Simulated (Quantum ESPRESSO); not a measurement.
# Monolayer H-WTe2: surface electronic structure

Aim: the bands that angle-resolved photoemission would see on monolayer H-WTe2, and the vacuum level. Spin–orbit coupling is left out of the bands unless a step names it.

Program: Quantum ESPRESSO 7.5. Level of theory: DFT, PBEsol, plane waves, ultrasoft GBRV pseudopotentials, scalar-relativistic. Results are calculated unless marked as measured.

### 1. The structure

The structure is hexagonal, space group P6_3/mmc (No. 194). Conventional cell: a = 3.562 Å, b = 3.562 Å, c = 14.847 Å, α = 90.00°, β = 90.00°, γ = 120.00°. Nearest to W lie 6 Te at 2.73 Å. Nearest to Te lie 3 W at 2.73 Å. Farther neighbours and most contacts between anions are not listed.

### 2. The crystal that the slab is cut from

The crystal itself, as given and without relaxation, is the reference for what the surface changes.

The input, scf.in:

```
&control
  calculation = 'scf'
  prefix = 'pes'
  outdir = './tmp'
  pseudo_dir = './pp'
  tprnfor = .true.
  tstress = .true.
/
&system
  ibrav = 0
  nat = 6
  ntyp = 2
  ecutwfc = 40.0
  ecutrho = 200.0
  occupations = 'smearing'
  nbnd = 30
  smearing = 'fd'
  degauss = 0.00147
/
&electrons
  conv_thr = 3.6e-08
  mixing_beta = 0.5
  electron_maxstep = 120
/
ATOMIC_SPECIES
W 183.8400 w_pbesol_v1.2.uspp.F.UPF
Te 127.6000 te_pbesol_v1.uspp.F.UPF
CELL_PARAMETERS angstrom
 3.561546648 0.000000000 0.000000000
 -1.780773324 3.084389874 0.000000000
 0.000000000 0.000000000 14.847225700
ATOMIC_POSITIONS crystal
W 0.666666667 0.333333333 0.750000000
W 0.333333333 0.666666667 0.250000000
Te 0.333333333 0.666666667 0.629184900
Te 0.666666667 0.333333333 0.370815100
Te 0.666666667 0.333333333 0.129184900
Te 0.333333333 0.666666667 0.870815100
K_POINTS automatic
6 6 2 0 0 0
```

Command:

```sh
OMP_NUM_THREADS=1 mpirun -n 4 pw.x -nk 4 -in scf.in > scf.out
```

Output:

```text
Program PWSCF v.7.5 starts

     This program is part of the open-source Quantum ESPRESSO suite
     for quantum simulation of materials; please cite
         "P. Giannozzi et al., J. Phys.:Condens. Matter 21 395502 (2009);
         "P. Giannozzi et al., J. Phys.:Condens. Matter 29 465901 (2017);
         "P. Giannozzi et al., J. Chem. Phys. 152 154105 (2020);
          URL
     in publications or presentations arising from this work. More details at

     Parallel version (MPI & OpenMP), running on       4 processor cores
     Number of MPI processes:                 4
     Threads/MPI process:                     1

     MPI processes distributed on     1 nodes
     151191 MiB available memory on the printing compute node when the environment starts

     Current dimensions of program PWSCF are:
     Max number of different atomic species (ntypx) = 10
     Max number of k-points (npk) =  40000
     Max angular momentum in pseudopotentials (lmaxx) =  4
     Message from routine setup:
     using ibrav=0 with symmetry is DISCOURAGED, use correct ibrav instead

     K-points division:     npool     =       4
     Subspace diagonalization in iterative solution of the eigenvalue problem:
     a serial algorithm will be used

     G-vector sticks info
     --------------------
     sticks:   dense  smooth     PW     G-vecs:    dense   smooth      PW
     Sum         637     499    151                52543    37643    6249

     Using Slab Decomposition

     bravais-lattice index     =            0
     lattice parameter (alat)  =       6.7303  a.u.
     unit-cell volume          =    1100.6515 (a.u.)^3
     number of atoms/cell      =            6
     number of atomic types    =            2
     number of electrons       =        52.00
     number of Kohn-Sham states=           30
     kinetic-energy cutoff     =      40.0000  Ry
     charge density cutoff     =     200.0000  Ry
     scf convergence threshold =      3.6E-08
     mixing beta               =       0.5000
     number of iterations used =            8  plain     mixing
     Exchange-correlation= SLA  PW   PSX  PSC
                           (   1   4  10   8   0   0   0)

     celldm(1)=   6.730348  celldm(2)=   0.000000  celldm(3)=   0.000000
     celldm(4)=   0.000000  celldm(5)=   0.000000  celldm(6)=   0.000000

     crystal axes: (cart. coord. in units of alat)
               a(1) = (   1.000000   0.000000   0.000000 )
               a(2) = (  -0.500000   0.866025   0.000000 )
               a(3) = (   0.000000   0.000000   4.168758 )

     reciprocal axes: (cart. coord. in units 2 pi/alat)
               b(1) = (  1.000000  0.577350 -0.000000 )
               b(2) = (  0.000000  1.154701  0.000000 )
               b(3) = (  0.000000 -0.000000  0.239880 )

     PseudoPot. # 1 for W  read from file:
     ./pp/w_pbesol_v1.2.uspp.F.UPF
     Pseudo is Ultrasoft + core correction, Zval = 14.0
     Generated by new atomic code, or converted to UPF format
     Using radial grid of  923 points,  8 beta functions with:
                l(1) =   0
                l(2) =   0
                l(3) =   0
                l(4) =   1
                l(5) =   1
                l(6) =   2
                l(7) =   2
                l(8) =   3
     Q(r) pseudized with  6 coefficients,  rinner =    1.350   1.350   1.350
                                                       1.350   1.350   1.350
                                                       1.350

     PseudoPot. # 2 for Te read from file:
     ./pp/te_pbesol_v1.uspp.F.UPF
     Pseudo is Ultrasoft + core correction, Zval =  6.0
     Generated by new atomic code, or converted to UPF format
     Using radial grid of  891 points,  5 beta functions with:
                l(1) =   0
                l(2) =   0
                l(3) =   1
                l(4) =   1
                l(5) =   2
     Q(r) pseudized with  6 coefficients,  rinner =    1.800   1.800   1.800
                                                       1.800   1.800

     atomic species   valence    mass     pseudopotential
     W                14.00   183.84000     W ( 1.00)
     Te                6.00   127.60000     Te( 1.00)

     24 Sym. Ops., with inversion, found (12 have fractional translation)

   Cartesian axes

     site n.     atom                  positions (alat units)
         1        W      tau(   1) = (   0.5000000   0.2886751   3.1265684  )
         2        W      tau(   2) = (  -0.0000000   0.5773503   1.0421895  )
         3        Te     tau(   3) = (  -0.0000000   0.5773503   2.6229195  )
         4        Te     tau(   4) = (   0.5000000   0.2886751   1.5458384  )
         5        Te     tau(   5) = (   0.5000000   0.2886751   0.5385406  )
         6        Te     tau(   6) = (  -0.0000000   0.5773503   3.6302173  )

     number of k points=    14  Fermi-Dirac smearing, width (Ry)=  0.0015
                       cart. coord. in units 2pi/alat
        k(    1) = (   0.0000000   0.0000000   0.0000000), wk =   0.0277778
        k(    2) = (   0.0000000   0.0000000  -0.1199398), wk =   0.0277778
        k(    3) = (   0.0000000   0.1924501   0.0000000), wk =   0.1666667
        k(    4) = (   0.0000000   0.1924501  -0.1199398), wk =   0.1666667
        k(    5) = (   0.0000000   0.3849002   0.0000000), wk =   0.1666667
        k(    6) = (   0.0000000   0.3849002  -0.1199398), wk =   0.1666667
        k(    7) = (   0.0000000  -0.5773503   0.0000000), wk =   0.0833333
        k(    8) = (   0.0000000  -0.5773503  -0.1199398), wk =   0.0833333
        k(    9) = (   0.1666667   0.2886751   0.0000000), wk =   0.1666667
        k(   10) = (   0.1666667   0.2886751  -0.1199398), wk =   0.1666667
        k(   11) = (   0.1666667   0.4811252   0.0000000), wk =   0.3333333
        k(   12) = (   0.1666667   0.4811252  -0.1199398), wk =   0.3333333
        k(   13) = (   0.3333333   0.5773503   0.0000000), wk =   0.0555556
        k(   14) = (   0.3333333   0.5773503  -0.1199398), wk =   0.0555556

     Dense  grid:    52543 G-vectors     FFT dimensions: (  32,  32, 128)

     Smooth grid:    37643 G-vectors     FFT dimensions: (  27,  27, 120)

     Estimated max dynamical RAM per process >     137.49 MB

     Estimated total dynamical RAM >     511.46 MB

     Initial potential from superposition of free atoms

     starting charge      51.7986, renormalised to      52.0000

     negative rho (up, down):  1.266E-01 0.000E+00
     Starting wfcs are   42 randomized atomic wfcs

     total cpu time spent up to now is        1.0 secs

     per-process dynamical memory:    57.1 Mb

     Self-consistent Calculation

[...]
total energy              =    -423.83680522 Ry
     estimated scf accuracy    <       0.00013104 Ry

     iteration #  7     ecut=    40.00 Ry     beta= 0.50
     Davidson diagonalization with overlap
     ethr =  2.52E-07,  avg # of iterations =  4.4

     negative rho (up, down):  1.321E-01 0.000E+00

     total cpu time spent up to now is       10.7 secs

     total energy              =    -423.83685857 Ry
     estimated scf accuracy    <       0.00005042 Ry

     iteration #  8     ecut=    40.00 Ry     beta= 0.50
     Davidson diagonalization with overlap
     ethr =  9.70E-08,  avg # of iterations =  1.9

     negative rho (up, down):  1.320E-01 0.000E+00

     total cpu time spent up to now is       11.7 secs

     total energy              =    -423.83685817 Ry
     estimated scf accuracy    <       0.00001151 Ry

     iteration #  9     ecut=    40.00 Ry     beta= 0.50
     Davidson diagonalization with overlap
     ethr =  2.21E-08,  avg # of iterations =  4.1

     negative rho (up, down):  1.320E-01 0.000E+00

     total cpu time spent up to now is       12.9 secs

     total energy              =    -423.83686184 Ry
     estimated scf accuracy    <       0.00000299 Ry

     iteration # 10     ecut=    40.00 Ry     beta= 0.50
     Davidson diagonalization with overlap
     ethr =  5.75E-09,  avg # of iterations =  3.8

     negative rho (up, down):  1.319E-01 0.000E+00

     total cpu time spent up to now is       14.0 secs

     total energy              =    -423.83686190 Ry
     estimated scf accuracy    <       0.00000049 Ry

     iteration # 11     ecut=    40.00 Ry     beta= 0.50
     Davidson diagonalization with overlap
     ethr =  9.45E-10,  avg # of iterations =  5.6

     negative rho (up, down):  1.319E-01 0.000E+00

     total cpu time spent up to now is       15.5 secs

     total energy              =    -423.83686198 Ry
     estimated scf accuracy    <       0.00000205 Ry

     iteration # 12     ecut=    40.00 Ry     beta= 0.50
     Davidson diagonalization with overlap
     ethr =  9.45E-10,  avg # of iterations =  3.1

     negative rho (up, down):  1.319E-01 0.000E+00

     total cpu time spent up to now is       16.6 secs

     End of self-consistent calculation

          k = 0.0000 0.0000 0.0000 (  4689 PWs)   bands (ev):

   -64.9496 -64.9496 -29.1485 -29.1483 -29.1065 -29.1065 -29.1058 -29.1058
    -4.1162  -4.0012  -2.9494  -2.7337   3.0267   3.7545   6.2602   7.1150
     7.1150   7.1204   7.1204   8.0461   8.0461   8.0635   8.0635   8.1383
     8.2304   9.0370  12.0326  12.0327  12.0731  12.0733

          k = 0.0000 0.0000-0.1199 (  4712 PWs)   bands (ev):

   -64.9496 -64.9496 -29.1487 -29.1487 -29.1063 -29.1063 -29.1063 -29.1063
    -4.0630  -4.0630  -2.8383  -2.8383   3.3430   3.3430   7.0042   7.0042
     7.1177   7.1177   7.1177   7.1177   8.0547   8.0547   8.0547   8.0547
     8.8663   8.8663  12.0474  12.0474  12.0475  12.0475

          k = 0.0000 0.1925 0.0000 (  4696 PWs)   bands (ev):

   -64.9488 -64.9488 -29.1439 -29.1434 -29.1306 -29.1303 -29.1119 -29.1119
    -3.7270  -3.6131  -2.6929  -2.4945   3.4705   4.1883   6.0082   6.1313
     6.1632   6.8290   7.4206   7.4378   7.5395   7.5671   7.7339   8.2550
     8.4426   8.6516  10.8605  11.2708  11.3036  11.5066

          k = 0.0000 0.1925-0.1199 (  4694 PWs)   bands (ev):

   -64.9488 -64.9488 -29.1438 -29.1438 -29.1304 -29.1304 -29.1118 -29.1118
    -3.6746  -3.6746  -2.5899  -2.5899   3.7743   3.7743   6.1445   6.1445
     6.5122   6.5122   7.4283   7.4283   7.5543   7.5543   7.8680   7.8680
     8.6123   8.6123  11.0662  11.0662  11.4333  11.4333

          k = 0.0000 0.3849 0.0000 (  4700 PWs)   bands (ev):

   -64.9473 -64.9472 -29.1787 -29.1781 -29.1345 -29.1339 -29.1239 -29.1234
    -2.7356  -2.6365  -2.0556  -1.9158   4.0012   4.1777   4.7146   4.9963
     5.1694   5.2613   6.7914   6.8302   7.1281   7.6816   7.8052   7.9521
     8.0633   8.1271  10.4335  10.8614  10.9287  10.9669

          k = 0.0000 0.3849-0.1199 (  4700 PWs)   bands (ev):

   -64.9472 -64.9472 -29.1783 -29.1783 -29.1343 -29.1343 -29.1237 -29.1237
[...]
8.0956   8.0956  10.6602  10.6602  10.9106  10.9106

          k = 0.0000-0.5774 0.0000 (  4718 PWs)   bands (ev):

[...]
8.3621   8.4814  10.7267  10.7514  10.9401  11.0958

          k = 0.0000-0.5774-0.1199 (  4696 PWs)   bands (ev):

[...]
8.4216   8.4216  10.7385  10.7385  11.0407  11.0408

          k = 0.1667 0.2887 0.0000 (  4705 PWs)   bands (ev):

[...]
8.3420   8.4193  10.1244  10.6665  10.8414  10.9469

          k = 0.1667 0.2887-0.1199 (  4702 PWs)   bands (ev):

[...]
8.3976   8.3976  10.3818  10.3818  10.9430  10.9430

          k = 0.1667 0.4811 0.0000 (  4716 PWs)   bands (ev):

[...]
8.5423   8.6569  10.4488  10.7866  10.8828  11.1306

          k = 0.1667 0.4811-0.1199 (  4700 PWs)   bands (ev):

[...]
-2.0334  -2.0334  -1.5913  -1.5913   3.6132   3.6132   4.4862   4.4862
     5.3696   5.3696   6.1014   6.1014   6.5403   6.5403   7.3623   7.3623
     8.6046   8.6046  10.6357  10.6357  10.9172  10.9172

          k = 0.3333 0.5774 0.0000 (  4701 PWs)   bands (ev):

   -64.9461 -64.9461 -29.1792 -29.1792 -29.1675 -29.1675 -29.1272 -29.1272
    -1.6552  -1.6552  -1.3654  -1.3654   3.9553   3.9553   4.1869   4.2929
     4.8271   4.9696   5.7690   5.7690   5.7737   5.7737   7.1933   7.1933
     8.9503   9.1057  10.0411  10.0411  10.6891  11.4597

          k = 0.3333 0.5774-0.1199 (  4722 PWs)   bands (ev):

   -64.9461 -64.9461 -29.1794 -29.1794 -29.1677 -29.1677 -29.1273 -29.1273
    -1.6552  -1.6552  -1.3655  -1.3655   3.9594   3.9594   4.2344   4.2344
     4.9037   4.9037   5.5694   5.5694   6.0138   6.0138   7.1387   7.1387
     9.0191   9.0191  10.0413  10.0413  11.0300  11.0300

     the Fermi energy is     9.5514 ev

!    total energy              =    -423.83686222 Ry
     estimated scf accuracy    <          6.8E-09 Ry
     smearing contrib. (-TS)   =      -0.00000000 Ry
     internal energy E=F+TS    =    -423.83686222 Ry

     The total energy is F=E-TS. E is the sum of the following terms:
     one-electron contribution =    -215.37935030 Ry
     hartree contribution      =     124.99197123 Ry
     xc contribution           =    -139.53493957 Ry
     ewald contribution        =    -193.91454357 Ry

     convergence has been achieved in  12 iterations

     negative rho (up, down):  1.319E-01 0.000E+00

     Forces acting on atoms (cartesian axes, Ry/au):

     atom    1 type  1   force =    -0.00000000    0.00000000    0.00000000
     atom    2 type  1   force =     0.00000000    0.00000000   -0.00000000
     atom    3 type  2   force =     0.00000000   -0.00000000   -0.00342591
     atom    4 type  2   force =     0.00000000    0.00000000    0.00342591
     atom    5 type  2   force =     0.00000000    0.00000000   -0.00342591
     atom    6 type  2   force =     0.00000000   -0.00000000    0.00342591

     Total force =     0.006852     Total SCF correction =     0.000149

     Computing stress (Cartesian axis) and pressure

     negative rho (up, down):  1.319E-01 0.000E+00
          total   stress  (Ry/bohr**3)                   (kbar)     P=      -22.21
  -0.00018838  -0.00000000   0.00000000          -27.71       -0.00        0.00
   0.00000000  -0.00018838   0.00000000            0.00      -27.71        0.00
   0.00000000   0.00000000  -0.00007612            0.00        0.00      -11.20

     XML data file, charge density, pseudopotentials, collected wavefunctions

     Called by init_run:

     Called by electrons:

     Called by c_bands:

     Called by *egterg:

     Called by h_psi:
                                        0.00s GPU  (     235 calls)

     General routines

     Parallel routines

=------------------------------------------------------------------------------=
   JOB DONE.
=------------------------------------------------------------------------------=
```

It took 19 s on 4 MPI ranks of Arm Neoverse V2, shared host; 74 s of CPU time.

A gap read on the k-mesh alone can miss the band edges.

This step gave:

```yaml
free_energy: -5766.5943 eV
fermi_energy: 9.551 eV
pressure: -2.221 GPa
gap_on_the_k_mesh: 0.9354 eV
```

At this level the gap is 0.94 eV on the k-mesh of the self-consistent run, which can miss the band edges.

[end of part 1 of 10]

[Logs are printed without paths, hosts, clocks, repeated set-up lines and the standing remarks that a program may print on its own settings, such as how far it seeks lower states.]

[Hosts, paths, dates, database ids (printed as entryN), source tags and the programs' standing remarks are cut or masked in the printed files.]

[Maps of the electrostatic potential energy from the unnamed code leave out the sawtooth potential of an applied field or a dipole correction, so their vacuum need not be flat; work functions include it.]
